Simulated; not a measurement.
# H2S molecule as a reference phase

A reference phase for chemical potentials: H2S molecule.

Program: an electronic-structure code. Level of theory: plane-wave PAW DFT, PBEsol; relaxation of a reference phase for chemical potentials; PAW set soft_1. Results are calculated unless marked as measured.

## 1. The starting structure

The cell holds 3 atoms: 1 S and 2 H. Cell: a = 11.000 Å, b = 11.500 Å, c = 12.000 Å, α = 90.0°, β = 90.0°, γ = 90.0°. Vacuum lies along a, b and c.

## 2. Reference phase

The atoms that the input leaves free are moved downhill until their forces fall under the threshold; the cell stays fixed.

pbesol/input.yaml

```yaml
crystal:
  lattice:
    - [11.0, 0.0, 0.0]
    - [0.0, 11.5, 0.0]
    - [0.0, 0.0, 12.0]
  atoms:
    - { symbol: S, position: [0.5, 0.5, 0.551068] }
    - { symbol: H, position: [0.5, 0.584719, 0.474466] }
    - { symbol: H, position: [0.5, 0.415281, 0.474466] }
basis:
  ecutwfc: 420
  xc_grid: 2
hamiltonian:
  xc: pbesol
  pseudopotentials: { kind: paw, paw: { folder: soft_1 }, xc_functional: pbe }
kpoints:
  mp_grid: { grid: [1, 1, 1] }
scf:
  occupations: { method: fixed }
  max_iter: 150
output:
  forces: true
relax:
  f_tol: 0.01
  max_steps: 60
checkpoint:
  write: "../pbesol.run"
  compress: false
  write_wavefunctions: false
  write_every: 100000
```

On the command line:

```sh
> dft run input.yaml --threads 4 --pin off --max-ram 6594MiB --backend cpu --events-out ev --progress --plain --runs-dir out
```

Numbers of over 12 decimals in the logs are rounded to 6 here.

What it wrote:

```text
[... repeated set-up lines and file paths are left out, and long positions are rounded to six places ...]
Engine: dft, aarch64-unknown-linux-gnu
Pseudopotentials: kind: paw
Pseudopotential: S, paw, valence charge 6, recommended cutoff 420 eV (normal), soft_1/S.paw
Pseudopotential: H, paw, valence charge 1, recommended cutoff 420 eV (normal), soft_1/H.paw
Functional definition: PBEsol
  exchange = pbesol_x
  correlation = pbesol_c
Crystal: 3 atoms, lattice volume = 1518.000 Å³
Basis set: ecut = 420 eV, 29699 PW (Γ), exchange–correlation on 150×160×162 points (8 copies of the dense FFT grid, shifted against one another)
Bands: 8, of which v1, the nominal top of the filled ones, is band 4 counted from 1 (3 counted from 0)
Symmetry: 4 space group operations
Space group: Pmm2 (ITA 25), of the structure as read, at distance tolerance 1.1e-4 Å
k-points: 1
Non-local potential: S, projectors of the file, l = 0: 2, l = 1: 2, l = 2: 1
Non-local potential: H, projectors of the file, l = 0: 2, l = 1: 1
PAW form: soft (Blöchl's): semilocal exchange-correlation on the pseudo side does not see the compensation charge
PAW frozen core: S, regenerated for the run's functional, and the local potential with it (the file was generated under x = pbe(κ = 0.804, μ = 0.219515), c = pbe(β = 0.066725))
PAW one-centre angular grid: S, 110 points (default); XC on 64 Gauss nodes
PAW one-centre angular grid: H, 110 points (default); XC on 64 Gauss nodes
Initial density: superposition of atomic densities (neutral atoms: chi_scale 0, normalization atom)
Initial wavefunctions: pseudopotential atomic-orbital guess
Functional: x = pbesol(κ = 0.804, μ = 0.123457), c = pbesol(β = 0.046)
SCF iter   1: F=—  HF=-916.884141 eV  |F-HF|=—  |Δ(HF+E_count)|=         —  Δρ=1.01e-2  dr2=1.47e0  ethr=3.10e-3  ⟨swp⟩=6.0  Hψ=68  notcnv=0  defer=2
preconditioner: auto → Resta (q_TF=auto, 1.138 Å⁻¹)  ε∞=1.1  [insulator: Δε(μ)=6.392 eV  Ē_g=9.789 eV  n_scr=30 (ndim 8)  ℏωp=2.3 eV  f_vac=0.893  ε∞_Penn≈1.1  vacuum switching on, ρ_ref=6.9e-3 e/Å³]
SCF iter   2: F=—  HF=-916.415715 eV  |F-HF|=—  |Δ(HF+E_count)|=   4.68e-1  Δρ=4.31e-3  dr2=1.63e-1  ethr=3.10e-3  ⟨swp⟩=4.0  Hψ=25  notcnv=0  defer=2
SCF iter   3: F=—  HF=-916.374543 eV  |F-HF|=—  |Δ(HF+E_count)|=   4.12e-2  Δρ=9.25e-4  dr2=1.39e-2  ethr=2.03e-3  ⟨swp⟩=3.0  Hψ=11  notcnv=0  defer=2
SCF iter   4: F=—  HF=-916.371549 eV  |F-HF|=—  |Δ(HF+E_count)|=   2.99e-3  Δρ=1.71e-4  dr2=4.90e-4  ethr=1.74e-4  ⟨swp⟩=3.0  Hψ=13  notcnv=0  defer=2
SCF iter   5: F=—  HF=-916.371520 eV  |F-HF|=—  |Δ(HF+E_count)|=   2.92e-5  Δρ=4.48e-5  dr2=2.44e-5  ethr=6.12e-6  ⟨swp⟩=2.0  Hψ=14  notcnv=0  defer=2
SCF iter   6: F=-916.371524 eV  HF=-916.371524 eV  |F-HF|=3.36e-7  |Δ(HF+E_count)|=   3.70e-6  Δρ=1.17e-5  dr2=1.14e-6  ethr=3.12e-8  ⟨swp⟩=6.0  Hψ=29  notcnv=0
SCF 1 converged in 6 iterations: F = -916.371524 eV  dr2 = 1.14e-6
  greatest PAW one-centre occupation: 0.856 electrons in one spin orbital (limit 2), on the S atom at site 0 (counted from 0), in its partial waves of l = 0
relax step   1: F+E_penalty+E_count = -916.37152357 eV  Δ(F+E_penalty+E_count) = +0.000e0 eV  max|allowed force component| = 6.122e-1 eV/Å  Δτ_max = 0.0000 Å  (6 SCF iters, dr2 threshold 2.50e-6 eV, accepted)
[... the SCF cycles and remarks between the steps are left out from here to the last step ...]
relax step   2: F+E_penalty+E_count = -916.37769462 eV  Δ(F+E_penalty+E_count) = -6.171e-3 eV  max|allowed force component| = 1.977e-1 eV/Å  Δτ_max = 0.0148 Å  (3 SCF iters, dr2 threshold 2.34e-5 eV, accepted)
relax step   3: F+E_penalty+E_count = -916.37849962 eV  Δ(F+E_penalty+E_count) = -8.050e-4 eV  max|allowed force component| = 6.305e-3 eV/Å  Δτ_max = 0.0045 Å  (3 SCF iters, dr2 threshold 2.44e-6 eV, accepted)
iter 1 solved again at ethr=2.23e-8 eV; its pass at ethr=3.10e-3 eV (dr2=1.78e-6 eV) is discarded
SCF iter   1: F=—  HF=-916.378512 eV  |F-HF|=—  |Δ(HF+E_count)|=         —  Δρ=1.65e-5  dr2=1.78e-6  ethr=2.23e-8  ⟨swp⟩=1.0  Hψ=38  notcnv=0  defer=1
automatic band count: iteration 1 solves 7 bands in place of 8: the levels show a gap, and the empty bands left out lie too high to hold charge; the band table lists the bands solved (type scf.n_extra_bands for more)
SCF iter   2: F=—  HF=-916.378499 eV  |F-HF|=—  |Δ(HF+E_count)|=   1.30e-5  Δρ=8.34e-6  dr2=3.75e-7  ethr=2.23e-8  ⟨swp⟩=2.0  Hψ=9  notcnv=0  defer=1
SCF iter   3: F=-916.378500 eV  HF=-916.378500 eV  |F-HF|=2.76e-8  |Δ(HF+E_count)|=   3.68e-7  Δρ=1.79e-6  dr2=6.78e-8  ethr=1.25e-9  ⟨swp⟩=6.0  Hψ=27  notcnv=0
SCF 4 converged in 3 iterations: F = -916.378500 eV  dr2 = 6.78e-8
relax step   4: F+E_penalty+E_count = -916.37849979 eV  Δ(F+E_penalty+E_count) = -1.633e-7 eV  max|allowed force component| = 6.142e-3 eV/Å  Δτ_max = 0.0000 Å  (3 SCF iters, accepted)
SCF converged after 3 iterations
Free energy (F): -916.378500 eV
Harris-Foulkes:  -916.378500 eV  (|F-HF|=2.76e-8)
Internal energy: -916.378500 eV  (E = F + TS)
E sigma→0 (E₀):  -916.378500 eV
Fermi energy:    -6.081161 eV
--- Per-component energies (eV) ---
  E_band       = -87.857783
  E_kinetic    = 130.304488
  E_local      = -675.200746  (includes V_loc(G=0)·N_el)
  E_nonlocal   = 36.165388
  E_hartree    = 267.504271
  E_xc         = -103.817265
  E_vxc        = -102.930291  (∫ρ·V_xc dr)
  E_paw        = -593.457663  (= ΣΔE_a)
  E_vpaw       = -11.205933  (= ΣTr[D̂ρ^β])
  E_aug_tail   = -0.001843  (compensation charges beyond the density's cutoff)
  E_ewald      = 22.062923
  E_core_change = 0.061949  (= ΣΔE_core)
  E_smearing   = -0.000000  (= −TS)
  E_closure    = 0.000000  (closes the sum)
  Σ components = -916.378500   (vs F -916.378500, Δ=0.00e0)
--- Forces (eV/Å), atoms counted from 1 ---
  atom   1  S      0.00000000     0.00000000    -0.00240508
  atom   2  H      0.00000000    -0.00614192     0.00109805
  atom   3  H      0.00000000     0.00614192     0.00109805
  max |Σ_I F_I| component: 2.09e-4 eV/Å
--- Relaxed structure (4 steps of the walk, 4 accepted, 0 SCFs on fresh bases) ---
  F+E_penalty+E_count = -916.37849979 eV   max|allowed force component| = 6.142e-3 eV/Å
  atoms:
    - { symbol: S, position: [0.5, 0.5, 0.552523] }
    - { symbol: H, position: [0.5, 0.584185, 0.473738] }
    - { symbol: H, position: [0.5, 0.415815, 0.473738] }
```

It took 2.6 s on 4 threads of Arm Neoverse V2, shared host; peak memory 0.72 GiB; 9.1 s of CPU time.

Relaxation path:

| step | energy less that of the first step (eV) | largest force component (eV/Å) |
| --- | --- | --- |
| 1 | 0.0000 | 0.6122 |
| 2 | -0.0062 | 0.1977 |
| 3 | -0.0070 | 0.0063 |
| 4 | -0.0070 | 0.0061 |

The run keeps the 4 symmetry operations that it works with, so distortions that break them were not tested.

The atoms that moved most (Å):

```csv
atom,dx,dy,dz,length
S1,0.000,0.000,0.017,0.017
H2,0.000,-0.006,-0.009,0.011
H3,0.000,0.006,-0.009,0.011
```

The relaxed structure:

```xyz
3
Lattice="11.0000 0.0000 0.0000 0.0000 11.5000 0.0000 0.0000 0.0000 12.0000" Properties=species:S:1:pos:R:3
S     5.5000    5.7500    6.6303
H     5.5000    6.7181    5.6849
H     5.5000    4.7819    5.6849
```

This step gave:

- energy per atom on the program's zero: -305.4595 eV

The relaxation ends 2.3 meV an atom lower, with a largest force component of 0.0061 eV/Å.

## 3. Results

```
formation energy from S (Pnnm) and H (H2 molecule) : -0.094 eV/atom
```

**Reading.** From the first step to the last the energy fell by 0.007 eV, and the largest move was 0.017 Å (S1). The energy per atom is on the program's own zero and has a meaning only in differences between runs alike.

[Logs are printed without paths, hosts, clocks, repeated set-up lines and the standing remarks that a program may print on its own settings, such as how far it seeks lower states.]

[Elemental Th, Pa, Ac and Ra were run at their measured lattice, without relaxation.]

[Hosts, paths, dates, database ids (printed as entryN), source tags and the programs' standing remarks are cut or masked in the printed files.]
